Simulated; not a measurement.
# SnS2 (P-3m1): band gap by G0W0 on HSE06

Wanted: the gap of SnS2 (P-3m1) with a many-body correction, and the time that it takes.

Method: HSE06, then G0W0 on it, plane waves, PAW, in the unnamed code.

### 1. The starting structure

Symmetry: P-3m1, No. 164, trigonal system. Conventional cell: a = 3.646 Å, b = 3.646 Å, c = 5.893 Å, α = 90.00°, β = 90.00°, γ = 120.00°. Nearest to Sn lie 6 S at 2.58 Å. Nearest to S lie 3 Sn at 2.58 Å. Farther neighbours and most contacts between anions are not listed.

Geometry: measured lattice cell, ions relaxed with PBE; the structure entry is the Materials Project's. The runs that relaxed it are not among those shown. The default PAW set here is soft_2. Its files were made with PBE.

### 2. The starting point: HSE06

HSE06 mixes in a quarter of exact exchange at short range.

This step: DFT, HSE06, plane waves, PAW.

input.yaml reads:

```yaml
crystal:
  lattice:
    - [3.6456, 0.0, 0.0]
    - [-1.8228, 3.157182, 0.0]
    - [0.0, 0.0, 5.8934]
  atoms:
    - { symbol: Sn, position: [0.0, 0.0, 0.0] }
    - { symbol: S, position: [0.3333333333, 0.6666666667, 0.252241485] }
    - { symbol: S, position: [0.6666666667, 0.3333333333, 0.747758515] }
kpoints:
  mp_grid: { grid: [6, 6, 4] }
  band_path:
    path:
      - [0.0, 0.0, 0.0]
      - [0.50000001, -2.0e-08, 0.0]
      - [0.33333334, 0.33333331, 0.0]
      - [0.0, 0.0, 0.5]
      - [0.50000001, -2.0e-08, 0.5]
      - [0.33333334, 0.33333331, 0.5]
      - [0.066666668, 0.066666662, 0.0]
      - [0.50000001, -2.0e-08, 0.35]
      - [0.0, 0.4166666667, 0.25]
    npoints: 1
hamiltonian:
  xc: hse06
scf:
  occupations: { method: fixed }
  n_extra_bands: 5
output:
  eigenvalues: true
```

Command:

```
> dft run input.yaml --threads 3 --pin off --max-ram 92160MiB --backend cuda --events-out ev --progress --plain --runs-dir out --devices 1 --max-vram 13GiB
```

Numbers of over 12 decimals in the logs are rounded to 6 here.

The log of the run:

```text
scf.n_extra_bands = 5 over 13 filled bands (N_el = 26.0): the run solves 18 bands
GPUs: using 1 of 1 available (devices: 1).
Engine: dft, x86_64-unknown-linux-gnu
Pseudopotentials: kind: paw
Pseudopotential: Sn, paw, valence charge 14, recommended cutoff 420 eV (normal), Sn.paw
Pseudopotential: S, paw, valence charge 6, recommended cutoff 420 eV (normal), S.paw
Functional definition: HSE06
  parameter a = 0.25
  parameter omega = 0.11/bohr
  exchange = pbe_x - a*pbe_x_sr(omega) + a*exact_x_sr(omega)
  correlation = pbe_c
davidson cushion auto → on  (no smearing: the cushion is to keep the highest requested band from converging to the state above it; pin scf.eigensolver.cushion to override)
device memory: the entry about to start is reckoned to put 0.6 GiB on a device that reports 41.4 GiB free (of which the cap on the GPU budget leaves the run 13.0 GiB)
GPU FFT provider: cuFFT
GPU libraries: cuBLAS 13.8.2, cuFFT 12.4.0, cuSOLVER 12.3.4
Crystal: 3 atoms, lattice volume = 67.832 Å³
Basis set: ecut = 420 eV, 1315 PW (Γ)
Bands: 18, of which v1, the nominal top of the filled ones, is band 13 counted from 1 (12 counted from 0)
Symmetry: 12 space group operations
Space group: P-3m1 (ITA 164), of the structure as read, at distance tolerance 4.1e-5 Å
k-points: 24 of 144
Non-local potential: Sn, projectors of the file, l = 0: 2, l = 1: 2, l = 2: 2, l = 3: 2
Non-local potential: S, projectors of the file, l = 0: 2, l = 1: 2, l = 2: 2
PAW form: soft (Blöchl's): semilocal exchange-correlation on the pseudo side does not see the compensation charge
PAW frozen core: Sn, regenerated for the run's functional, and the local potential with it (the file was generated under x = pbe(κ = 0.804, μ = 0.219515), c = pbe(β = 0.066725))
PAW frozen core: S, regenerated for the run's functional, and the local potential with it (the file was generated under x = pbe(κ = 0.804, μ = 0.219515), c = pbe(β = 0.066725))
PAW one-centre angular grid: Sn, 590 points (default); XC on 64 Gauss nodes
PAW one-centre angular grid: S, 110 points (default); XC on 64 Gauss nodes
Initial density: superposition of atomic densities (neutral atoms: chi_scale 0, normalization atom), corrected by the library's trained network
Initial wavefunctions: pseudopotential atomic-orbital guess
GPU buffer pool allocated for 25000 grid points (all kernels)
GPU transforms: local potential and band sums: pruned to the plane-wave sphere, on 25×25×40
Functional: x = pbe(κ = 0.804, μ = 0.219515), c = pbe(β = 0.066725), warm-up for x = pbe(κ = 0.804, μ = 0.219515) + 0.25 (exact − pbe) at short range (hse, ω = 0.207870 Å⁻¹), c = pbe(β = 0.066725); HSE06 as pw.x's `hse` composes it (authors' and Libxc's form: `xc: wpbeh`)
SCF iter   1: F=—  HF=-7829.406346 eV  |F-HF|=—  |Δ(HF+E_count)|=         —  Δρ=1.34e-3  dr2=1.44e-3  ethr=1.77e-3  ⟨swp⟩=9.8  Hψ=2123  notcnv=0
preconditioner: auto → none  [insulator: Δε(μ)=1.443 eV  Ē_g=16.529 eV  n_scr=22 (ndim 8)  ℏωp=23.0 eV  f_vac=0.022]
SCF iter   2: F=—  HF=-7829.406832 eV  |F-HF|=—  |Δ(HF+E_count)|=   4.86e-4  Δρ=6.99e-4  dr2=5.36e-4  ethr=5.56e-6  ⟨swp⟩=6.1  Hψ=1651  notcnv=0  defer=5
SCF iter   3: F=-7829.406883 eV  HF=-7829.406808 eV  |F-HF|=7.50e-5  |Δ(HF+E_count)|=   2.42e-5  Δρ=4.30e-4  dr2=6.98e-5  ethr=2.06e-6  ⟨swp⟩=4.0  Hψ=1203  notcnv=0
SCF 1 stopped early in 3 iterations: F = -7829.406883 eV  dr2 = 6.98e-5
  greatest PAW one-centre occupation: 0.993 electrons in one spin orbital (limit 2), on the Sn atom at site 0 (counted from 0), in its partial waves of l = 2
device memory: the entry about to start is reckoned to put 1.3 GiB on a device that reports 41.4 GiB free (of which the cap on the GPU budget leaves the run 13.0 GiB)
GPU FFT provider: cuFFT
GPU libraries: cuBLAS 13.8.2, cuFFT 12.4.0, cuSOLVER 12.3.4
Initial density: handed on by an earlier stage of this run
Initial wavefunctions: those handed on with the density
GPU buffer pool allocated for 25000 grid points (all kernels)
GPU transforms: local potential and band sums: pruned to the plane-wave sphere, on 25×25×40
Functional: x = pbe(κ = 0.804, μ = 0.219515) + 0.25 (exact − pbe) at short range (hse, ω = 0.207870 Å⁻¹), c = pbe(β = 0.066725); HSE06 as pw.x's `hse` composes it (authors' and Libxc's form: `xc: wpbeh`)
Exchange kernel: α = 0.2500, screened, ω = 0.2079 Å⁻¹, Wigner–Seitz truncation, v(0) = 1046.3263 eV·Å³, q-mesh 6×6×4, nearest image of the exchange supercell L = 21.87 Å, pair-density grid 15×15×25, without the augmentation charges, whose exchange is taken in its separable form by FFT convolution over the k-point mesh (sized by the pseudopotential files, 24×24×40 at the most), smooth part of the exact exchange by density-matrix convolution in up to 3.55 GiB of GPU memory as planned if the GPU has room (build and FFT work areas not counted)
Frozen-core exchange: fock
SCF iter   1: F=—  HF=-7834.634467 eV  |F-HF|=—  |Δ(HF+E_count)|=         —  Δρ=6.28e-3  dr2=1.91e-2  ethr=2.68e-6  ⟨swp⟩=7.3  Hψ=2310  notcnv=0
preconditioner: auto → none  [insulator: Δε(μ)=2.297 eV  Ē_g=18.593 eV  n_scr=22 (ndim 8)  ℏωp=23.0 eV  f_vac=0.022]
SCF iter   2: F=—  HF=-7834.629947 eV  |F-HF|=—  |Δ(HF+E_count)|=   4.52e-3  Δρ=2.78e-3  dr2=5.32e-3  ethr=2.68e-6  ⟨swp⟩=5.0  Hψ=1672  notcnv=0
SCF iter   3: F=—  HF=-7834.629231 eV  |F-HF|=—  |Δ(HF+E_count)|=   7.16e-4  Δρ=1.11e-3  dr2=2.60e-3  ethr=2.68e-6  ⟨swp⟩=4.5  Hψ=1578  notcnv=0
SCF iter   4: F=—  HF=-7834.638069 eV  |F-HF|=—  |Δ(HF+E_count)|=   8.84e-3  Δρ=9.08e-4  dr2=4.58e-4  ethr=2.68e-6  ⟨swp⟩=4.0  Hψ=1626  notcnv=0
iter 5 solved again at ethr=1.64e-8 eV; its pass at ethr=1.52e-6 eV (dr2=4.26e-6 eV) is discarded
SCF iter   5: F=—  HF=-7834.637959 eV  |F-HF|=—  |Δ(HF+E_count)|=   1.09e-4  Δρ=1.05e-4  dr2=2.38e-5  ethr=1.64e-8  ⟨swp⟩=4.8  Hψ=2442  notcnv=0
SCF iter   6: F=—  HF=-7834.638144 eV  |F-HF|=—  |Δ(HF+E_count)|=   1.85e-4  Δρ=1.39e-4  dr2=2.02e-5  ethr=1.64e-8  ⟨swp⟩=4.9  Hψ=1756  notcnv=0
SCF iter   7: F=-7834.638139 eV  HF=-7834.638139 eV  |F-HF|=8.45e-9  |Δ(HF+E_count)|=   5.72e-6  Δρ=1.66e-5  dr2=4.28e-7  ethr=1.64e-8  ⟨swp⟩=4.1  Hψ=1348  notcnv=0
SCF 2 stopped early in 7 iterations: F = -7834.638139 eV  dr2 = 4.28e-7
hybrid outer 1: dexx = +1.027e-2 eV, tail = 4.00e-5 eV
GPU FFT provider: cuFFT
GPU libraries: cuBLAS 13.8.2, cuFFT 12.4.0, cuSOLVER 12.3.4
GPU buffer pool allocated for 25000 grid points (all kernels)
GPU transforms: local potential and band sums: pruned to the plane-wave sphere, on 25×25×40
Exchange kernel: α = 0.2500, screened, ω = 0.2079 Å⁻¹, Wigner–Seitz truncation, v(0) = 1046.3263 eV·Å³, q-mesh 6×6×4, nearest image of the exchange supercell L = 21.87 Å, pair-density grid 15×15×25, without the augmentation charges, whose exchange is taken in its separable form by FFT convolution over the k-point mesh (sized by the pseudopotential files, 24×24×40 at the most), smooth part of the exact exchange by density-matrix convolution in up to 3.55 GiB of GPU memory as planned if the GPU has room (build and FFT work areas not counted)
Frozen-core exchange: fock
SCF iter   1: F=—  HF=-7834.637971 eV  |F-HF|=—  |Δ(HF+E_count)|=         —  Δρ=1.89e-5  dr2=2.28e-7  ethr=7.69e-7  ⟨swp⟩=3.3  Hψ=1032  notcnv=0
preconditioner: auto → none  [insulator: Δε(μ)=2.321 eV  Ē_g=18.636 eV  n_scr=22 (ndim 8)  ℏωp=23.0 eV  f_vac=0.023]
SCF iter   2: F=-7834.637971 eV  HF=-7834.637971 eV  |F-HF|=8.11e-9  |Δ(HF+E_count)|=   3.25e-7  Δρ=1.17e-5  dr2=7.04e-8  ethr=7.61e-10  ⟨swp⟩=5.3  Hψ=1845  notcnv=0  defer=2
SCF 3 converged in 2 iterations: F = -7834.637971 eV  dr2 = 7.04e-8
hybrid outer 2: dexx = +2.108e-7 eV, tail = 1.51e-7 eV, Δε = 3.68e-3 eV (about 4.59e-4 eV left of the loop's levels)
device memory: the entry about to start is reckoned to put 0.4 GiB on a device that reports 45.9 GiB free (of which the cap on the GPU budget leaves the run 13.0 GiB)
NSCF: frozen V_eff on 9 k-points, pencils in batches of 32, up to order 80
hybrid SCF converged: 2 outer / 9 inner (+3 warm-up), last move |dexx| = 2.11e-7 eV, tail = 1.51e-7 eV
Stability not checked: this state was not tested for a lower state beside it, because the functional holds exact exchange (a hybrid, or Hartree-Fock), whose exchange loop this test does not read (fock_operator; see scf.lower_state_search)
Free energy (F): -7834.637971 eV
Frozen-core exchange: fock
Harris-Foulkes:  -7834.637971 eV  (|F-HF|=8.11e-9)
Internal energy: -7834.637971 eV  (E = F + TS)
E sigma→0 (E₀):  -7834.637971 eV
Fermi energy:    5.883915 eV
--- Per-component energies (eV) ---
  E_band       = -160.938531
  E_kinetic    = 399.270767
  E_local      = -1571.342221  (includes V_loc(G=0)·N_el)
  E_nonlocal   = 26.022091
  E_hartree    = 836.205689
  E_xc         = -454.535505
  E_vxc        = -215.408076  (∫ρ·V_xc dr)
  E_exx        = -59.105156  (= α·E_x^exact, valence–valence)
  E_paw        = -5410.614484  (= ΣΔE_a)
  E_vpaw       = -353.685191  (= ΣTr[D̂ρ^β])
  E_aug_tail   = 0.000002  (compensation charges beyond the density's cutoff)
  E_ewald      = -1600.611332
  E_core_change = 0.072176  (= ΣΔE_core)
  E_smearing   = -0.000000  (= −TS)
  E_closure    = -0.000000  (closes the sum)
  Σ components = -7834.637971   (vs F -7834.637971, Δ=-9.09e-13)
--- Band table (eV; the first three rows and the last of 24) ---
  k-point 0: bands = [... 9 lower, 5.3015, 5.6092, 5.6092, 5.8839, 8.7837, 10.5701, 12.4915, 12.4915, ... 1 higher]
  k-point 1: bands = [... 9 lower, 5.2411, 5.2411, 5.6951, 5.6951, 9.5011, 10.6157, 12.3405, 12.3405, ... 1 higher]
  k-point 2: bands = [... 9 lower, 5.1980, 5.1980, 5.7641, 5.7641, 10.0375, 10.6461, 12.1999, 12.1999, ... 1 higher]
  k-point 23: bands = [... 9 lower, 1.5142, 2.0615, 5.5426, 5.5426, 9.9386, 12.2495, 12.2495, 14.1700, ... 1 higher]
```

Wall time 35 s (1 × NVIDIA H100 80GB HBM3 (shared by 6 runs) with 3 threads of AMD EPYC 7R13 (Zen 3), shared host); peak memory 1.2 GiB.

In the SCF lines HF is the Harris–Foulkes energy and dr2 the Hartree energy of the density residual, in eV; the loop may stop once dr2 is under the threshold and the program's other checks hold. Hψ counts applications of the Hamiltonian.

Numbers from this step:

* gap: 2.243 eV
* valence top at: k = (0.067, 0.067, 0.000)
* conduction bottom at: k = (0.500, 0.000, 0.350)
* least direct gap: 2.729 eV
* exact-exchange fraction: 0.25

Over mesh and listed points the gap is 2.243 eV, from k = (0.067, 0.067, 0.000) to k = (0.500, 0.000, 0.350). The least direct gap found is 2.729 eV, at k = (0.000, 0.417, 0.250). On the 6×6×4 mesh alone the same run gives 2.321 eV, so that mesh misses an edge of HSE06: 2.321 − 2.243 = +0.078 eV.

[end of part 1 of 2]

[Paths, hosts, dates, memory and timing lines, banners, echoed tables and standing remarks are left out of the program output.]

[Logs are printed without paths, hosts, clocks, repeated set-up lines and the standing remarks that a program may print on its own settings, such as how far it seeks lower states.]

[Runs of the session that timed out or met a known fault of the program may be left out.]

[Cells called generated may have been cut or substituted from an entry of the Crystallography Open Database or the Materials Project.]

[Hosts, paths, dates, database ids (printed as entryN), source tags and the programs' standing remarks are cut or masked in the printed files.]

[Where an RPA ε∞ is given, it is that of the G0W0 mesh and is not shown converged in it. Names of k-points follow the symmetry that the program found, which can be lower than the space group named. Band edges on a path are those of the sampled points; other points can move an edge, and change direct to indirect where valleys lie close.]

[Hybrid gaps are those of their k-mesh and are not shown converged in it.]
